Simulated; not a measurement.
## LiTaF6 (R-3): H_i (bond centre, by F), q = +1

How does the lattice of LiTaF6 (R-3) respond to H_i (bond centre, by F) at charge +1, and which states lie at the filling edge? The model is a cell of 64 host atoms with 1 H put in.

Calculated with an electronic-structure code; plane-wave PAW DFT, PBEsol; relaxation and single points of a defect supercell at fixed charge in a uniform background.

**1. Starting point**

The cell holds 65 atoms: 8 Li, 8 Ta, 48 F and 1 H. Its edges and angles: a = 11.134 Å, b = 11.134 Å, c = 11.134 Å, α = 60.0°, β = 60.0°, γ = 60.0°. It derives from LiTaF6 (space group R-3). Nearest the centre at fractional (0.439, 0.535, 0.588): H65 at 0.00 Å, F31 at 0.98 Å, Ta58 at 1.01 Å, F13 at 1.97 Å, F46 at 1.98 Å, F19 at 2.32 Å, F56 at 2.33 Å, F36 at 2.89 Å. The cell carries charge +1.

The host's dielectric constants go in as inputs: 2.05 for the electrons alone, 6.02 with the ions, from a response run on this crystal (DFPT, PBEsol) at that run's own cell.

The cell's shortest repeat is 11.1 Å.

**2. Relaxation, PBEsol**

Each atom starts 0.05 Å or so off its site in a random direction. Forces are taken at the zone centre alone. The cell holds 1 electron fewer than the neutral one, with a uniform background that keeps it neutral on the whole.

qp1.relax_smeared/input.yaml

```yaml
crystal:
  lattice:
    - [5.56337654, 3.21201698, 9.09339948]
    - [-5.56337654, 3.21201698, 9.09339948]
    - [0.0, -6.42403385, 9.09339952]
  atoms:
    - { symbol: Li, position: [0.25, 0.25, 0.25] }
    - { symbol: Ta, position: [0.0, 0.0, 0.0] }
    - { symbol: F, position: [0.37582076, 0.12111146, 0.38199118] }
    - { symbol: F, position: [0.12111146, 0.38199118, 0.37582076] }
    - { symbol: F, position: [0.38199118, 0.37582076, 0.12111146] }
    - { symbol: F, position: [0.12417924, 0.37888854, 0.11800882] }
    - { symbol: F, position: [0.37888854, 0.11800882, 0.12417924] }
    - { symbol: F, position: [0.11800882, 0.12417924, 0.37888854] }
    - { symbol: Li, position: [0.25, 0.25, 0.75] }
    - { symbol: Ta, position: [0.0, 0.0, 0.5] }
    - { symbol: F, position: [0.37582076, 0.12111146, 0.88199118] }
    - { symbol: F, position: [0.12111146, 0.38199118, 0.87582076] }
    - { symbol: F, position: [0.38199118, 0.37582076, 0.62111146] }
    - { symbol: F, position: [0.12417924, 0.37888854, 0.61800882] }
    - { symbol: F, position: [0.37888854, 0.11800882, 0.62417924] }
    - { symbol: F, position: [0.11800882, 0.12417924, 0.87888854] }
    - { symbol: Li, position: [0.25, 0.75, 0.25] }
    - { symbol: Ta, position: [0.0, 0.5, 0.0] }
    - { symbol: F, position: [0.37582076, 0.62111146, 0.38199118] }
    - { symbol: F, position: [0.12111146, 0.88199118, 0.37582076] }
    - { symbol: F, position: [0.38199118, 0.87582076, 0.12111146] }
    - { symbol: F, position: [0.12417924, 0.87888854, 0.11800882] }
    - { symbol: F, position: [0.37888854, 0.61800882, 0.12417924] }
    - { symbol: F, position: [0.11800882, 0.62417924, 0.37888854] }
    - { symbol: Li, position: [0.25, 0.75, 0.75] }
    - { symbol: Ta, position: [0.0, 0.5, 0.5] }
    - { symbol: F, position: [0.37582076, 0.62111146, 0.88199118] }
    - { symbol: F, position: [0.12111146, 0.88199118, 0.87582076] }
    - { symbol: F, position: [0.38199118, 0.87582076, 0.62111146] }
    - { symbol: F, position: [0.12417924, 0.87888854, 0.61800882] }
    - { symbol: F, position: [0.37888854, 0.61800882, 0.62417924] }
    - { symbol: F, position: [0.11800882, 0.62417924, 0.87888854] }
    - { symbol: Li, position: [0.75, 0.25, 0.25] }
    - { symbol: Ta, position: [0.5, 0.0, 0.0] }
    - { symbol: F, position: [0.87582076, 0.12111146, 0.38199118] }
    - { symbol: F, position: [0.62111146, 0.38199118, 0.37582076] }
    - { symbol: F, position: [0.88199118, 0.37582076, 0.12111146] }
    - { symbol: F, position: [0.62417924, 0.37888854, 0.11800882] }
    - { symbol: F, position: [0.87888854, 0.11800882, 0.12417924] }
    - { symbol: F, position: [0.61800882, 0.12417924, 0.37888854] }
    - { symbol: Li, position: [0.75, 0.25, 0.75] }
    - { symbol: Ta, position: [0.5, 0.0, 0.5] }
    - { symbol: F, position: [0.87582076, 0.12111146, 0.88199118] }
    - { symbol: F, position: [0.62111146, 0.38199118, 0.87582076] }
    - { symbol: F, position: [0.88199118, 0.37582076, 0.62111146] }
    - { symbol: F, position: [0.62417924, 0.37888854, 0.61800882] }
    - { symbol: F, position: [0.87888854, 0.11800882, 0.62417924] }
    - { symbol: F, position: [0.61800882, 0.12417924, 0.87888854] }
    - { symbol: Li, position: [0.75, 0.75, 0.25] }
    - { symbol: Ta, position: [0.5, 0.5, 0.0] }
    - { symbol: F, position: [0.87582076, 0.62111146, 0.38199118] }
    - { symbol: F, position: [0.62111146, 0.88199118, 0.37582076] }
    - { symbol: F, position: [0.88199118, 0.87582076, 0.12111146] }
    - { symbol: F, position: [0.62417924, 0.87888854, 0.11800882] }
    - { symbol: F, position: [0.87888854, 0.61800882, 0.12417924] }
    - { symbol: F, position: [0.61800882, 0.62417924, 0.37888854] }
    - { symbol: Li, position: [0.75, 0.75, 0.75] }
    - { symbol: Ta, position: [0.5, 0.5, 0.5] }
    - { symbol: F, position: [0.87582076, 0.62111146, 0.88199118] }
    - { symbol: F, position: [0.62111146, 0.88199118, 0.87582076] }
    - { symbol: F, position: [0.88199118, 0.87582076, 0.62111146] }
    - { symbol: F, position: [0.62417924, 0.87888854, 0.61800882] }
    - { symbol: F, position: [0.87888854, 0.61800882, 0.62417924] }
    - { symbol: F, position: [0.61800882, 0.62417924, 0.87888854] }
    - { symbol: H, position: [0.438652, 0.534757, 0.587582] }
  host:
    repeats: [2, 2, 2]
    atoms:
      - { symbol: Li, position: [0.5, 0.5, 0.5] }
      - { symbol: Ta, position: [0.0, 0.0, 0.0] }
      # ... 6 more atoms of the perfect host
total_charge: 1
basis:
  ecutwfc: 420
  xc_grid: 2
hamiltonian:
  xc: pbesol
kpoints:
  mp_grid: { grid: [1, 1, 1] }
scf:
  occupations: { method: fermi_dirac, width: 0.01 }
  max_iter: 60
output:
  forces: true
  charged_corrections:
    epsilon: 2.05
    static_epsilon: 6.02
    defect_position: [0.438652, 0.534757, 0.587582]
relax:
  f_tol: 0.01
  max_steps: 80
  random_displacement: { amplitude: 0.05, seed: 8859 }
checkpoint:
  write: "../qp1.relax_smeared.run"
  compress: false
  write_wavefunctions: true
  write_every: 100000
```

Started as:

```console
$ dft run input.yaml --threads 4 --pin off --max-ram 7536MiB --backend cpu --events-out ev --progress --plain --runs-dir out
```

Numbers of over 12 decimals in the logs are rounded to 6 here.

The program printed:

```text
[... repeated set-up lines and file paths are left out, and long positions are rounded to six places ...]
Engine: dft, aarch64-unknown-linux-gnu
Pseudopotentials: kind: paw
Pseudopotential: Li, paw, valence charge 3, recommended cutoff 420 eV (normal), Li.paw
Pseudopotential: Ta, paw, valence charge 13, recommended cutoff 420 eV (normal), Ta.paw
Pseudopotential: F, paw, valence charge 7, recommended cutoff 420 eV (normal), F.paw
Pseudopotential: H, paw, valence charge 1, recommended cutoff 420 eV (normal), H.paw
Functional definition: PBEsol
  exchange = pbesol_x
  correlation = pbesol_c
Crystal: 65 atoms, lattice volume = 974.976 Å³
Basis set: ecut = 420 eV, 19063 PW (Γ), exchange–correlation on 150×150×150 points (8 copies of the dense FFT grid, shifted against one another)
Bands: 297, of which v1, the nominal top of the filled ones, is band 232 counted from 1 (231 counted from 0)
Symmetry: 1 space group operations
k-points: 1
Non-local potential: Li, projectors of the file, l = 0: 3, l = 1: 2, l = 2: 1
Non-local potential: Ta, projectors of the file, l = 0: 3, l = 1: 2, l = 2: 2, l = 3: 1
Non-local potential: F, projectors of the file, l = 0: 2, l = 1: 2, l = 2: 1
Non-local potential: H, projectors of the file, l = 0: 2, l = 1: 1
PAW form: soft (Blöchl's): semilocal exchange-correlation on the pseudo side does not see the compensation charge
PAW frozen core: Ta, regenerated for the run's functional, and the local potential with it (the file was generated under x = pbe(κ = 0.804, μ = 0.219515), c = pbe(β = 0.066725))
PAW frozen core: F, regenerated for the run's functional, and the local potential with it (the file was generated under x = pbe(κ = 0.804, μ = 0.219515), c = pbe(β = 0.066725))
PAW one-centre angular grid: Li, 110 points (default); XC on 64 Gauss nodes
PAW one-centre angular grid: Ta, 590 points (default); XC on 64 Gauss nodes
PAW one-centre angular grid: F, 110 points (default); XC on 64 Gauss nodes
PAW one-centre angular grid: H, 110 points (default); XC on 64 Gauss nodes
Initial density: superposition of atomic densities (neutral atoms scaled as one to the charged cell's electrons: chi_scale 0, normalization atom), corrected by the library's trained network
Initial wavefunctions: pseudopotential atomic-orbital guess
Functional: x = pbesol(κ = 0.804, μ = 0.123457), c = pbesol(β = 0.046)
SCF iter   1: F=—  HF=-118574.311589 eV  |F-HF|=—  |Δ(HF+E_count)|=         —  Δρ=1.37e-2  dr2=2.55e0  ethr=1.77e-3  ⟨swp⟩=6.0  Hψ=1066  notcnv=0  defer=41
preconditioner: auto → Resta (q_TF=auto, 2.411 Å⁻¹)  ε∞=3.2  [insulator: Δε(μ)=3.497 eV  Ē_g=15.560 eV  σ=0.010 eV  W_gap=1.00  n_scr=258 (ndim 8)  ℏωp=23.3 eV  f_vac=0.283  D(μ)=0.00/eV (n_scr^D=0)  ε∞_Penn≈3.2]
SCF iter   2: F=—  HF=-118573.592290 eV  |F-HF|=—  |Δ(HF+E_count)|=   7.19e-1  Δρ=6.06e-3  dr2=6.34e-1  ethr=5.49e-4  ⟨swp⟩=3.0  Hψ=541  notcnv=0  defer=60
SCF iter   3: F=—  HF=-118573.386732 eV  |F-HF|=—  |Δ(HF+E_count)|=   2.06e-1  Δρ=3.77e-3  dr2=2.48e-1  ethr=1.37e-4  ⟨swp⟩=5.0  Hψ=806  notcnv=0  defer=61
SCF iter   4: F=—  HF=-118573.292597 eV  |F-HF|=—  |Δ(HF+E_count)|=   9.41e-2  Δρ=1.79e-3  dr2=5.21e-2  ethr=5.35e-5  ⟨swp⟩=3.0  Hψ=541  notcnv=0  defer=61
SCF iter   5: F=—  HF=-118573.274295 eV  |F-HF|=—  |Δ(HF+E_count)|=   1.83e-2  Δρ=1.70e-3  dr2=2.33e-2  ethr=1.12e-5  ⟨swp⟩=3.0  Hψ=436  notcnv=0  defer=61
SCF iter   6: F=—  HF=-118573.268619 eV  |F-HF|=—  |Δ(HF+E_count)|=   5.68e-3  Δρ=3.61e-4  dr2=1.20e-3  ethr=5.02e-6  ⟨swp⟩=3.0  Hψ=542  notcnv=0  defer=61
SCF iter   7: F=—  HF=-118573.271156 eV  |F-HF|=—  |Δ(HF+E_count)|=   2.54e-3  Δρ=2.51e-4  dr2=4.91e-4  ethr=2.59e-7  ⟨swp⟩=2.0  Hψ=456  notcnv=0  defer=61
SCF iter   8: F=—  HF=-118573.271107 eV  |F-HF|=—  |Δ(HF+E_count)|=   4.89e-5  Δρ=6.82e-5  dr2=3.60e-5  ethr=1.06e-7  ⟨swp⟩=2.0  Hψ=430  notcnv=0  defer=61
SCF iter   9: F=—  HF=-118573.271144 eV  |F-HF|=—  |Δ(HF+E_count)|=   3.70e-5  Δρ=2.47e-5  dr2=5.45e-6  ethr=7.76e-9  ⟨swp⟩=2.0  Hψ=414  notcnv=0  defer=61
SCF iter  10: F=—  HF=-118573.271148 eV  |F-HF|=—  |Δ(HF+E_count)|=   3.29e-6  Δρ=2.02e-5  dr2=2.75e-6  ethr=5.39e-10  ⟨swp⟩=4.0  Hψ=899  notcnv=0
SCF iter  11: F=-118573.271148 eV  HF=-118573.271148 eV  |F-HF|=1.12e-7  |Δ(HF+E_count)|=   1.47e-7  Δρ=3.26e-6  dr2=1.01e-7  ethr=5.39e-10  ⟨swp⟩=4.0  Hψ=758  notcnv=0
SCF 1 converged in 11 iterations: F = -118573.271148 eV  dr2 = 1.01e-7
  greatest PAW one-centre occupation: 1.000 electrons in one spin orbital (limit 2), on the Ta atom at site 33 (counted from 0), in its partial waves of l = 0
relax step   1: F+E_penalty+E_count = -118573.27114800 eV  Δ(F+E_penalty+E_count) = +0.000e0 eV  max|allowed force component| = 2.892e1 eV/Å  Δτ_max = 0.0000 Å  (11 SCF iters, dr2 threshold 2.50e-6 eV, accepted)
[... the SCF cycles and remarks between the steps are left out from here to the last step ...]
relax step   2: F+E_penalty+E_count = -118582.79431558 eV  Δ(F+E_penalty+E_count) = -9.523e0 eV  max|allowed force component| = 9.872e0 eV/Å  Δτ_max = 0.1989 Å  (6 SCF iters, dr2 threshold 1.00e-4 eV, accepted)
relax step   3: F+E_penalty+E_count = -118586.18619935 eV  Δ(F+E_penalty+E_count) = -3.392e0 eV  max|allowed force component| = 4.651e0 eV/Å  Δτ_max = 0.1984 Å  (6 SCF iters, dr2 threshold 1.00e-4 eV, accepted)
relax step   4: F+E_penalty+E_count = -118587.39256203 eV  Δ(F+E_penalty+E_count) = -1.206e0 eV  max|allowed force component| = 2.370e0 eV/Å  Δτ_max = 0.1949 Å  (6 SCF iters, dr2 threshold 1.00e-4 eV, accepted)
relax step   5: F+E_penalty+E_count = -118587.99063880 eV  Δ(F+E_penalty+E_count) = -5.981e-1 eV  max|allowed force component| = 1.854e0 eV/Å  Δτ_max = 0.1950 Å  (6 SCF iters, dr2 threshold 1.00e-4 eV, accepted)
relax step   6: F+E_penalty+E_count = -118588.32482561 eV  Δ(F+E_penalty+E_count) = -3.342e-1 eV  max|allowed force component| = 1.227e0 eV/Å  Δτ_max = 0.1948 Å  (6 SCF iters, dr2 threshold 1.00e-4 eV, accepted)
relax step   7: F+E_penalty+E_count = -118588.50438634 eV  Δ(F+E_penalty+E_count) = -1.796e-1 eV  max|allowed force component| = 8.272e-1 eV/Å  Δτ_max = 0.1949 Å  (6 SCF iters, dr2 threshold 1.00e-4 eV, accepted)
relax step   8: F+E_penalty+E_count = -118588.63502843 eV  Δ(F+E_penalty+E_count) = -1.306e-1 eV  max|allowed force component| = 5.968e-1 eV/Å  Δτ_max = 0.2000 Å  (6 SCF iters, dr2 threshold 1.00e-4 eV, accepted)
relax step   9: F+E_penalty+E_count = -118588.75599723 eV  Δ(F+E_penalty+E_count) = -1.210e-1 eV  max|allowed force component| = 7.005e-1 eV/Å  Δτ_max = 0.2000 Å  (5 SCF iters, dr2 threshold 1.00e-4 eV, accepted)
[...]
relax step  16: F+E_penalty+E_count = -118589.17249722 eV  Δ(F+E_penalty+E_count) = -1.965e-3 eV  max|allowed force component| = 4.683e-2 eV/Å  Δτ_max = 0.0443 Å  (5 SCF iters, dr2 threshold 3.45e-6 eV, accepted)
relax step  17: F+E_penalty+E_count = -118589.17498699 eV  Δ(F+E_penalty+E_count) = -2.490e-3 eV  max|allowed force component| = 1.449e-1 eV/Å  Δτ_max = 0.1971 Å  (8 SCF iters, dr2 threshold 4.90e-7 eV, accepted)
relax step  18: F+E_penalty+E_count = -118589.17924695 eV  Δ(F+E_penalty+E_count) = -4.260e-3 eV  max|allowed force component| = 4.798e-2 eV/Å  Δτ_max = 0.0918 Å  (6 SCF iters, dr2 threshold 4.69e-6 eV, accepted)
relax step  19: F+E_penalty+E_count = -118589.18149083 eV  Δ(F+E_penalty+E_count) = -2.244e-3 eV  max|allowed force component| = 7.029e-2 eV/Å  Δτ_max = 0.0594 Å  (7 SCF iters, dr2 threshold 2.52e-7 eV, accepted)
relax step  20: F+E_penalty+E_count = -118589.18347179 eV  Δ(F+E_penalty+E_count) = -1.981e-3 eV  max|allowed force component| = 6.388e-2 eV/Å  Δτ_max = 0.0515 Å  (7 SCF iters, dr2 threshold 5.42e-7 eV, accepted)
relax step  21: F+E_penalty+E_count = -118589.18463942 eV  Δ(F+E_penalty+E_count) = -1.168e-3 eV  max|allowed force component| = 3.366e-2 eV/Å  Δτ_max = 0.0122 Å  (5 SCF iters, dr2 threshold 3.37e-6 eV, accepted)
relax step  22: F+E_penalty+E_count = -118589.18552566 eV  Δ(F+E_penalty+E_count) = -8.862e-4 eV  max|allowed force component| = 3.641e-2 eV/Å  Δτ_max = 0.0138 Å  (7 SCF iters, dr2 threshold 3.15e-7 eV, accepted)
relax step  23: F+E_penalty+E_count = -118589.18627778 eV  Δ(F+E_penalty+E_count) = -7.521e-4 eV  max|allowed force component| = 3.489e-2 eV/Å  Δτ_max = 0.0204 Å  (7 SCF iters, dr2 threshold 3.68e-7 eV, accepted)
relax step  24: F+E_penalty+E_count = -118589.18704502 eV  Δ(F+E_penalty+E_count) = -7.672e-4 eV  max|allowed force component| = 1.955e-2 eV/Å  Δτ_max = 0.0191 Å  (6 SCF iters, dr2 threshold 1.12e-6 eV, accepted)
relax step  25: F+E_penalty+E_count = -118589.18732337 eV  Δ(F+E_penalty+E_count) = -2.784e-4 eV  max|allowed force component| = 4.381e-2 eV/Å  Δτ_max = 0.0173 Å  (7 SCF iters, dr2 threshold 1.20e-7 eV, accepted)
relax step  26: F+E_penalty+E_count = -118589.18753179 eV  Δ(F+E_penalty+E_count) = -2.084e-4 eV  max|allowed force component| = 2.061e-2 eV/Å  Δτ_max = 0.0069 Å  (5 SCF iters, dr2 threshold 6.03e-7 eV, accepted)
SCF iter   1: F=—  HF=-118589.185788 eV  |F-HF|=—  |Δ(HF+E_count)|=         —  Δρ=4.47e-4  dr2=6.92e-4  ethr=2.38e-6  ⟨swp⟩=6.0  Hψ=812  notcnv=0  defer=57
SCF iter   2: F=—  HF=-118589.185744 eV  |F-HF|=—  |Δ(HF+E_count)|=   4.42e-5  Δρ=2.25e-4  dr2=1.62e-4  ethr=1.49e-7  ⟨swp⟩=2.0  Hψ=509  notcnv=0  defer=57
SCF iter   3: F=—  HF=-118589.185794 eV  |F-HF|=—  |Δ(HF+E_count)|=   5.05e-5  Δρ=8.75e-5  dr2=4.89e-5  ethr=3.49e-8  ⟨swp⟩=2.0  Hψ=450  notcnv=0  defer=57
SCF iter   4: F=—  HF=-118589.187694 eV  |F-HF|=—  |Δ(HF+E_count)|=   1.90e-3  Δρ=1.61e-5  dr2=2.69e-6  ethr=1.05e-8  ⟨swp⟩=2.0  Hψ=459  notcnv=0  defer=57
SCF iter   5: F=—  HF=-118589.187694 eV  |F-HF|=—  |Δ(HF+E_count)|=   2.32e-7  Δρ=7.68e-6  dr2=4.83e-7  ethr=5.81e-10  ⟨swp⟩=2.0  Hψ=451  notcnv=0  defer=57
SCF iter   6: F=—  HF=-118589.187694 eV  |F-HF|=—  |Δ(HF+E_count)|=   2.56e-8  Δρ=3.28e-6  dr2=1.02e-7  ethr=2.16e-11  ⟨swp⟩=5.0  Hψ=1004  notcnv=0
SCF iter   7: F=-118589.187694 eV  HF=-118589.187694 eV  |F-HF|=5.15e-9  |Δ(HF+E_count)|=   3.90e-9  Δρ=1.22e-6  dr2=1.61e-8  ethr=2.16e-11  ⟨swp⟩=4.0  Hψ=809  notcnv=0
SCF 27 converged in 7 iterations: F = -118589.187694 eV  dr2 = 1.61e-8
relax step  27: F+E_penalty+E_count = -118589.18769418 eV  Δ(F+E_penalty+E_count) = -1.624e-4 eV  max|allowed force component| = 7.065e-3 eV/Å  Δτ_max = 0.0093 Å  (7 SCF iters, accepted)
NSCF: frozen V_eff on 1 k-points
the band table was solved once a step of the walk had ended and its energy, with any forces and stress, was formed, with the checks that follow a solve (1108 applications of the Hamiltonian). They found nothing against the state; [...]
SCF converged after 7 iterations
Free energy (F): -118589.187694 eV
Harris-Foulkes:  -118589.187694 eV  (|F-HF|=5.15e-9)
Internal energy: -118589.187694 eV  (E = F + TS)
E sigma→0 (E₀):  -118589.187694 eV
Fermi energy:    2.122147 eV
--- Per-component energies (eV) ---
  E_band       = -6079.581618
  E_kinetic    = 12932.410323
  E_local      = -47578.438155  (includes V_loc(G=0)·N_el)
  E_nonlocal   = 3410.377926
  E_hartree    = 17946.571251
  E_xc         = -5563.235590
  E_vxc        = -6563.983833  (∫ρ·V_xc dr)
  E_paw        = -75632.558883  (= ΣΔE_a)
  E_vpaw       = -4173.186989  (= ΣTr[D̂ρ^β])
  E_aug_tail   = 0.098489  (compensation charges beyond the density's cutoff)
  E_ewald      = -24108.159475
  E_core_change = 3.746418  (= ΣΔE_core)
  E_smearing   = -0.000000  (= −TS)
  E_closure    = 0.000000  (closes the sum)
  E_deformation_potential = 9.866032  (in the stress; not in F)
  Σ components = -118589.187694   (vs F -118589.187694, Δ=0.00e0)
--- Forces (eV/Å), atoms counted from 1 ---
  atom   1  Li    -0.00024430     0.00097633     0.00054939
  atom   2  Ta    -0.00009019    -0.00011888     0.00012074
  [... 10 atoms left out ...]
  atom  13  F     -0.00023020    -0.00210668    -0.00013848
  [... 5 atoms left out ...]
  atom  19  F      0.00102504    -0.00044492     0.00095661
  [... 5 atoms left out ...]
  atom  25  Li    -0.00001961    -0.00477736     0.00091125
  [... 5 atoms left out ...]
  atom  31  F     -0.00398534     0.00008164    -0.00050712
  atom  32  F      0.00041204     0.00007285     0.00035257
  [... 3 atoms left out ...]
  atom  36  F     -0.00028229    -0.00056051     0.00071466
  [... 9 atoms left out ...]
  atom  46  F      0.00019478     0.00074455    -0.00067160
  [... 9 atoms left out ...]
  atom  56  F     -0.00079016     0.00093163     0.00172084
  [... 1 atom left out ...]
  atom  58  Ta     0.00451360     0.00448621    -0.00706493
  [... 6 atoms left out ...]
  atom  65  H     -0.00223244    -0.00340311     0.00379967
  max |Σ_I F_I| component: 2.00e-5 eV/Å
--- Charged-cell corrections in eV (Makov–Payne, q = +1.000 e, ε = 6.020) ---
  F (periodic)     = -118589.187694  (uncorrected; the corrections below are reported, never added to it)
  E_corr1          = +0.348364  (monopole, q²α_M/2εL)
  F Makov-Payne    = -118588.839330  (F + E_corr1; no measured alignment; for a localised charge, not one spread in a band: unchecked)
  no potential alignment in this run, which stands beside a crystal: run the host's input off dft write-host-input, and read the two finished runs by dft place-levels (neither reads a slab, a wire or a sheet, whose cell leaves a vacuum)
--- Band table (eV) ---
  k-point 0: bands = ["-67.5753", "-67.4594", "-67.0844", "-67.0528", [... 289 left out ...] "12.3232", "12.3338", "12.3525", "12.4500"]
--- Relaxed structure (27 steps of the walk, 27 accepted, 0 SCFs on fresh bases) ---
  F+E_penalty+E_count = -118589.18769418 eV   max|allowed force component| = 7.065e-3 eV/Å
  atoms:
    - { symbol: Li, position: [0.247415, 0.247270, 0.247247] }
    - { symbol: Ta, position: [-0.004519, 0.004247, 0.002108] }
    [... 10 atoms left out ...]
    - { symbol: F, position: [0.397200, 0.362780, 0.623233] }
    [... 5 atoms left out ...]
    - { symbol: F, position: [0.379440, 0.613926, 0.399980] }
    [... 5 atoms left out ...]
    - { symbol: Li, position: [0.208644, 0.794260, 0.750438] }
    [... 5 atoms left out ...]
    - { symbol: F, position: [0.385467, 0.600812, 0.646856] }
    - { symbol: F, position: [0.109522, 0.639952, 0.873613] }
    [... 3 atoms left out ...]
    - { symbol: F, position: [0.642556, 0.369005, 0.378738] }
    [... 9 atoms left out ...]
    - { symbol: F, position: [0.622199, 0.381734, 0.632780] }
    [... 9 atoms left out ...]
    - { symbol: F, position: [0.619295, 0.618923, 0.390577] }
    [... 1 atom left out ...]
    - { symbol: Ta, position: [0.516357, 0.483496, 0.499823] }
    [... 6 atoms left out ...]
    - { symbol: H, position: [0.408233, 0.577701, 0.744749] }
```

Run time: 5 min. Hardware: 4 threads of Arm Neoverse N1, shared host; peak memory 1.3 GiB; 19 min of CPU time.

(Part 1 of 2 ends here.)

[Logs are printed without paths, hosts, clocks, repeated set-up lines and the standing remarks that a program may print on its own settings, such as how far it seeks lower states.]

[Hosts, paths, dates, database ids (printed as entryN), source tags and the programs' standing remarks are cut or masked in the printed files.]

[A defect's name tells the site on which it was built; relaxed atoms can leave that site.]

[For some hosts the program warned that the k-mesh of the response run may be too coarse for force constants and the static dielectric constant; such warnings are not shown here.]
